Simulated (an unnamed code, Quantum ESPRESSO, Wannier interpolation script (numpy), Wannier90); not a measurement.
# Do two codes agree on the Hall response of Fe?, part 2 of 2

Aim: run one cell of Fe through two programs and see how far the Hall conductivities agree.

unnamed code, and Quantum ESPRESSO with Wannier90; PBE, plane waves, spinors with spin–orbit coupling; Wannier interpolation.

So far. Step 4 (Berry-phase sums): On the meshes from coarse to fine the spin Hall component z:xy at 300 K reads 122, 119 and 114 (hbar/e) S/cm. The last step changes it by about 4 %, in the same direction as the step before and not much less, so it is still drifting. Step 5 (SCF on spinors, Quantum ESPRESSO): The run ends ferromagnetic, in the typed pattern.

## Step 7: Overlaps, projections and spin matrices

Level of this step: PBE plane-wave DFT on spinors with spin-orbit coupling, PseudoDojo norm-conserving fully relativistic potentials; Wannier functions (Quantum ESPRESSO).

Overlaps between neighbouring points give spreads and the position operator; the spin matrices serve the spin current.

Contents of pw2wan.in:

```
&inputpp
  outdir = './tmp', prefix = 'w', seedname = 'w'
  write_mmn = .true., write_amn = .true., write_spn = .true., spn_formatted = .true., write_uHu = .true.
/
```

On the command line:

```
$ OMP_NUM_THREADS=1 mpirun -n 16 pw2wannier90.x -in pw2wan.in > pw2wannier90.out
```

Output:

```text
[excerpt: banner, timings and solver notes left out]
[banner, memory and clock lines left out]
     Reading nscf_save data
     ./tmp/w.save/
     IMPORTANT: XC functional enforced from input :
     Exchange-correlation= PBE
                           (   1   4   3   4   0   0   0)
     Any further DFT definition will be discarded
     Please, verify this is what you really want
     Reading collected, re-writing distributed wavefunctions
      Spin CASE ( non-collinear )
  Wannier mode is: standalone
  -----------------
  *** Reading nnkp
  -----------------
[...]
0.000000    0.000000    0.000000  0  1  1    1.000000
    0.000000    0.000000    0.000000  1  1  1    1.000000
[... cut ...]
  MMN calculated
  ------------------
  *** Compute  Spin
  ------------------
  Number of local k points =      343
     341     342     343
  SPIN calculated
  ----------------
  *** Compute Orb
  ----------------
  *** Compute  uHu
  Number of local k points =      343
     341     342     343
  uHu calculated
  *** SHC terms are not computed
  ----------------
  *** Write bands
  ----------------
  *** Plot info is not printed
  *** Parity info is not printed
  ------------
  *** Stop pp
  ------------
     Internal routines:
     Internal routines:
```

## Step 8: Wannier90

The subspace is chosen for smoothness across the zone with the frozen states kept; with no localisation steps the functions are the projections of the trial orbitals on that subspace.

Contents of w.win:

```
num_wann = 18
num_bands = 38
exclude_bands = 1-8
dis_win_max = 70.02
dis_froz_max = 21.34
dis_num_iter = 100
dis_conv_tol = 1e-7
dis_mix_ratio = 0.8
num_iter = 0
conv_tol = 1e-6
conv_window = 4
num_print_cycles = 50
guiding_centres = true
spinors = true
spn_formatted = true
write_u_matrices = true
begin projections
f=0.000000,0.000000,0.000000:s;p;d
end projections
begin unit_cell_cart
ang
 -1.42016333 1.42016333 1.42016333
 1.42016333 -1.42016333 1.42016333
 1.42016333 1.42016333 -1.42016333
end unit_cell_cart
begin atoms_frac
Fe 0.00000000 0.00000000 0.00000000
end atoms_frac
mp_grid = 7 7 7
begin kpoints
 0.0000000000 0.0000000000 0.0000000000
 0.0000000000 0.0000000000 0.1428571429
 0.0000000000 0.0000000000 0.2857142857
 ... (the rest of the uniform mesh)
end kpoints
```

On the command line:

```
$ OMP_NUM_THREADS=1 mpirun -n 16 wannier90.x w > wannier90.out
```

Output:

```text
[excerpt: banners, tables of k-points and intermediate centres left out]
                                    SYSTEM
                                    ------
                              Lattice Vectors (Ang)
                    a_1    -1.420163   1.420163   1.420163
                    a_2     1.420163  -1.420163   1.420163
                    a_3     1.420163   1.420163  -1.420163
                   Unit Cell Volume:      11.45710  (Ang^3)
                        Reciprocal-Space Vectors (Ang^-1)
                    b_1     0.000000   2.212135   2.212135
[...]
 All done: wannier90 exiting
```

This step gave:

```
gauge-invariant spread : 9.916 Å²
diagonal spread        : 9.66e-6 Å²
off-diagonal spread    : 8.184 Å²
total spread           : 18.10 Å²
```

Interpolated by postw90 (geninterp) along a path through the zone, the model misses the run's bands near the Fermi energy by 7.1 meV r.m.s. (55 meV at most).

## Step 9: Sums over the zone

The same sums are made on Wannier90's model.

A script takes Wannier90's subspace and gauge as they are, with no iterations of its own, and reads the exact spin matrices. Pairs of states closer than 0.02 eV are damped in the spin and orbital sums (the key broadening serves the optics alone). Meshes are rounded to multiples of the Wannier mesh, and the results are averaged over the point group, which imposes its zeros and equalities. The key l_leaves_out drops the listed p shells from the orbital operator. Vectors are given as (σ_yz, σ_zx, σ_xy). The axis is that of the majority spin, which the programs print as a positive magnetization (up less down electrons); the magnetic moment of electrons points against their spin, so papers that count along it give the other sign.

Contents of berry.in:

```
seed = w
model = wannier90
reduce_mesh = true
fermi_energy = 18.33788
temperature = 300
threads = 16
electrons = 8
moments = -0.000 -0.000 2.242
meshes = 49 49 49  105 105 105  154 154 154
outer_window = 9.77 70.02
frozen_window = 9.77 21.34
l_leaves_out = 2  # p shells of the metals
broadening = 0.05
plane = -0.0 -0.5 -0.5  0 1 0  0 0 1
plane_points = 61
node_window = 0.2
node_mesh = 14
```

On the command line:

```
$ python berry.py berry.in
```

Output:

```text
Wannier interpolation of Berry-phase quantities

 bands 38, functions 18, k-points 343 (7 7 7), neighbours 12
 states in the outer window: 30 to 37; frozen: 10 to 12
 subspace: Omega_I = 9.9161 A^2 [...]; least singular value of the projections 2.34e-01; [...]; share on the trial orbitals 0.9850
 total spread 18.1005 A^2
   n      centre (A)                     spread (A^2)
   1    0.0000    0.0000    0.0000     1.6053
   2    0.0000    0.0000    0.0000     1.6405
   3    0.0000    0.0000    0.0000     1.5606
   4    0.0000    0.0000    0.0000     1.5918
   5    0.0000    0.0000    0.0000     1.5606
   6    0.0000    0.0000    0.0000     1.5919
[...]
sums are averaged over 16 operations of the point group (8 with time reversal)
 Fermi level of the model for 8 electrons at 300 K: 18.3397 eV (+2 meV from the typed one)
 model ready after 9 s

 anomalous Hall conductivity at the Fermi level (S/cm)
   mesh            T = 0: yz          zx          xy    |  T: yz          zx          xy       seconds   points summed
   49   49   49          0.0         0.0      -820.6  |         0.0         0.0      -753.7      11.0    117649
  105  105  105          0.0         0.0      -808.7  |         0.0         0.0      -737.2       9.9     98784
  154  154  154          0.0         0.0      -751.3  |         0.0         0.0      -715.5      25.4    286062
 mesh 49 49 49: spin Hall z:xy x:yz y:zx     118.3     589.8     579.4; orbital    2076.8    2067.7    2094.7; Nernst   0.000   0.000  -0.017
 mesh 105 105 105: spin Hall z:xy x:yz y:zx     115.1     648.6     654.5; orbital    2068.1    2071.5    2069.5; Nernst   0.000   0.000   0.158
 mesh 154 154 154: spin Hall z:xy x:yz y:zx     110.7     607.3     614.0; orbital    2069.6    2072.0    2073.7; Nernst   0.000   0.000   0.199
 largest part removed by the averaging on the shifted mesh 49 49 49 (noise of model and mesh): ahc 2, shc 197, ohc 19

 at the Fermi level, T = 300 K: states below 8.000, density of states 0.996 /eV a cell
 anomalous Nernst conductivity yz zx xy (A/(m K)):     0.000     0.000     0.199
 plasma energies xx yy zz (eV):    6.457    6.457    6.438
 spin moment of the model (muB):    0.000    0.000    2.227
 orbital moment about the atoms (muB):   0.0000   0.0000   0.0553
 spin Hall conductivity ((hbar/e) S/cm); rows current, columns field
   x         0.0        0.0        0.0
             0.0        0.0      607.3
             0.0     -614.0        0.0
   y         0.0        0.0     -607.3
             0.0        0.0        0.0
           614.0        0.0        0.0
   z         0.0      110.7        0.0
          -110.7        0.0        0.0
             0.0        0.0        0.0
 orbital (atom-centred) Hall conductivity ((hbar/e) S/cm); rows current, columns field
   x         0.0        0.0        0.0
             0.0        0.0     2072.0
             0.0    -2073.7        0.0
   y         0.0        0.0    -2072.0
             0.0        0.0        0.0
          2073.7        0.0        0.0
   z         0.0     2069.6        0.0
         -2069.6        0.0        0.0
             0.0        0.0        0.0
[...]
curvature map on 61 x 61 points: largest |Omega| x y z (A^2)        2.6        2.6       13.6

 touching points of neighbouring bands within 0.2 eV: 16 found (5 s; the search isn't exhaustive)
    k (fractional)              lower band  E-EF (eV)  Chern number
  -0.4593   0.4593   0.2585        7       0.162 line or unresolved
   0.4593  -0.4593   0.2585        7       0.162 line or unresolved
  -0.4724  -0.4724   0.4724        6       0.077       +1
   0.2562  -0.2562   0.4515        7       0.139 line or unresolved
  -0.2562   0.2562   0.4515        7       0.139 line or unresolved
  -0.3949   0.3949   0.2279        7      -0.124 line or unresolved
   0.3949  -0.3949   0.2279        7      -0.124 line or unresolved
   0.3980  -0.3980   0.2300        7      -0.106 line or unresolved
  -0.3980   0.3980   0.2300        7      -0.106 line or unresolved
  -0.4395   0.4395   0.2519        7       0.096 line or unresolved
   0.4395  -0.4395   0.2519        7       0.096 line or unresolved
  -0.2617   0.2617  -0.4738        7       0.195 line or unresolved
   0.2617  -0.2617  -0.4738        7       0.195 line or unresolved
   0.4664  -0.4664   0.2602        7       0.180 line or unresolved
   0.4294  -0.4294   0.2475        7       0.054 line or unresolved
  -0.4294   0.4294   0.2475        7       0.054 line or unresolved

 done after 64 s
```

Elapsed: 65 s, on 16 threads; peak memory 0.49 GiB.

The model follows the run's bands within 1.5 eV of the Fermi energy to 7.1 meV r.m.s. and 55 meV at worst, inside the 50 and 400 meV that were set as limits.

On the meshes from coarse to fine the Hall conductivity along the spin axis at 300 K reads -754, -737 and -715 S/cm. The last step changes it by about 3 %, in the same direction as the step before and not much less, so it is still drifting.

On the meshes from coarse to fine the spin Hall component z:xy at 300 K reads 118, 115 and 111 (hbar/e) S/cm. The last step changes it by about 4 %, in the same direction as the step before and not much less, so it is still drifting.

## Step 10: Side by side

Potentials: norm-conserving in the unnamed code, norm-conserving in Quantum ESPRESSO (the same PseudoDojo files). Cutoffs 980 and 1047.6 eV, self-consistent meshes 10×10×10 and 10×10×10, smearing 0.05 and 0.05 eV.

| quantity | unnamed code | Quantum ESPRESSO |
| --- | --- | --- |
| Hall conductivity along the spin axis (S/cm) | -744 | -715 |
| spin Hall conductivity ((hbar/e) S/cm) | 114 | 111 |
| miss along the path near the Fermi energy, r.m.s. (eV) | 0.006128 | 0.0071 |

The runs together. Anomalous Hall conductivity against shift of the Fermi energy, zero at the neutral filling:

| shift of the Fermi energy (eV) | unnamed code (S/cm) | Quantum ESPRESSO (S/cm) |
| --- | --- | --- |
| -1.50 | 573 | 579 |
| -1.40 | 87.2 | 21.1 |
| -1.30 | -500 | -1028 |
| -1.20 | -1065 | -1119 |
| -1.10 | -1284 | -1139 |
| -1.00 | -1430 | -1312 |
| -0.90 | -186 | -199 |
| -0.80 | 422 | 445 |
| -0.65 | 314 | 290 |
| -0.55 | -8 | -10.9 |
| -0.45 | -184 | -240 |
| -0.35 | -472 | -505 |
| -0.25 | -718 | -698 |
| -0.15 | -662 | -646 |
| -0.05 | -722 | -692 |
| 0.00 | -744 | -716 |
| 0.05 | -721 | -706 |
| 0.15 | -602 | -588 |
| 0.25 | -665 | -652 |
| 0.35 | -532 | -572 |
| 0.45 | -437 | -432 |
| 0.55 | -413 | -409 |
| 0.65 | -389 | -385 |
| 0.80 | -381 | -375 |
| 0.90 | -361 | -358 |
| 1.00 | -367 | -367 |
| 1.10 | -371 | -370 |
| 1.20 | -380 | -378 |
| 1.30 | -389 | -394 |
| 1.40 | -407 | -413 |
| 1.50 | -441 | -446 |

## Step 11: A check by hand

The volume an atom is 11.46 Å³, and its cube root, d = 2.25 Å, serves as a length scale. One conductance quantum over that length gives (e²/h)/d = 3.874×10⁻⁵ S / 2.25×10⁻⁸ cm = 1722 S/cm. The computed -715 S/cm is -0.42 of that. For a sample with a resistivity of 50 μΩ cm (σ = 2×10⁴ S/cm, a value assumed for the example) the Hall angle would be -715/20000 = -3.6 %.

## Step 12: Summary of results

| Item | Value |
| --- | --- |
| Hall conductivity along the spin axis, the unnamed code | -744 S/cm |
| Hall conductivity along the spin axis, Quantum ESPRESSO | -715 S/cm |
| spin Hall conductivity, the unnamed code | 114 (hbar/e) S/cm |
| spin Hall conductivity, Quantum ESPRESSO | 111 (hbar/e) S/cm |

In words: The Hall conductivities, -744 and -715, differ by 3.9 % of the larger. The spin Hall conductivities, 114 and 111, differ by 2.6 % of the larger, which lies inside the last mesh step of the sums (4.6), so no difference between the programs is shown. In doubt for the unnamed code: the spin Hall value (on the coarsest mesh the averaging over the point group removed a part that isn't small against it). A shift of the Fermi energy by ±0.1 eV moves the largest component of the unnamed-code model between -744 and -641 S/cm. Leaving out the off-diagonal position elements (the tight-binding limit) moves the Hall vector by 0.59 %. In doubt for Quantum ESPRESSO: the spin Hall value (on the coarsest mesh the averaging over the point group removed a part that isn't small against it). Over the scan the two curves (xy) lie furthest apart at a shift of -1.30 eV (-500 against -1028), which is 37 % of the larger curve's peak. Both models are summed by one script on like meshes, so this tests the states and the Wannier functions, not the sum. The spin operators differ too: projected for the unnamed code, exact for Quantum ESPRESSO. postw90, at 0 K, on coarse meshes and at the typed Fermi energy, gives a Hall vector of (0, 0, -720) S/cm on 63×63×63 and a spin Hall component z:xy of 166 on 63×63×63; sums at 0 K on such meshes scatter, so these are rough checks. The self-consistent runs give net moments of 2.17 and 2.17 μB a cell. In the results only the spin Hall component with the spin along the moments is given; where spin–orbit splittings are small, it also hangs on the damping of close pairs (0.02 eV here). Only the intrinsic part is computed; wherever there are carriers, scattering adds side-jump and skew parts of either sign. The typed magnetic state was kept.

Computed beside measured (counted along the magnetisation):

| run | computed (S/cm) | measured | ratio |
| --- | --- | --- | --- |
| unnamed code | 744 | 1032 | 0.72 |
| Quantum ESPRESSO | 715 | 1032 | 0.69 |

Verdict: The last run gives 0.69 of the measured value, the right size but not more. The cited paper computes 753 S/cm itself, close to the value here, so the miss is not peculiar to this run. The direction of the moments in the measurement isn't matched here. Measured values hold side-jump and skew-scattering parts, disorder and temperature, and differ between samples; the intrinsic part is sensitive to where the functional puts states near the Fermi energy.

[Logs and program files are shortened in this print: banners, set-up blocks, solver, clock and traceback lines can be left out without a mark of their own.]

[Logs are printed without paths, hosts, clocks, repeated set-up lines and the standing remarks that a program may print on its own settings, such as how far it seeks lower states.]

[Hosts, paths, dates, database ids (printed as entryN), source tags and the programs' standing remarks are cut or masked in the printed files.]

[Where a cell is said to come from a database of computed structures, the database is the Materials Project.]

[Lattice constants of own cells that a recipe calls measured were typed without a cited source.]

[This study's Quantum ESPRESSO runs used version 7.5.]
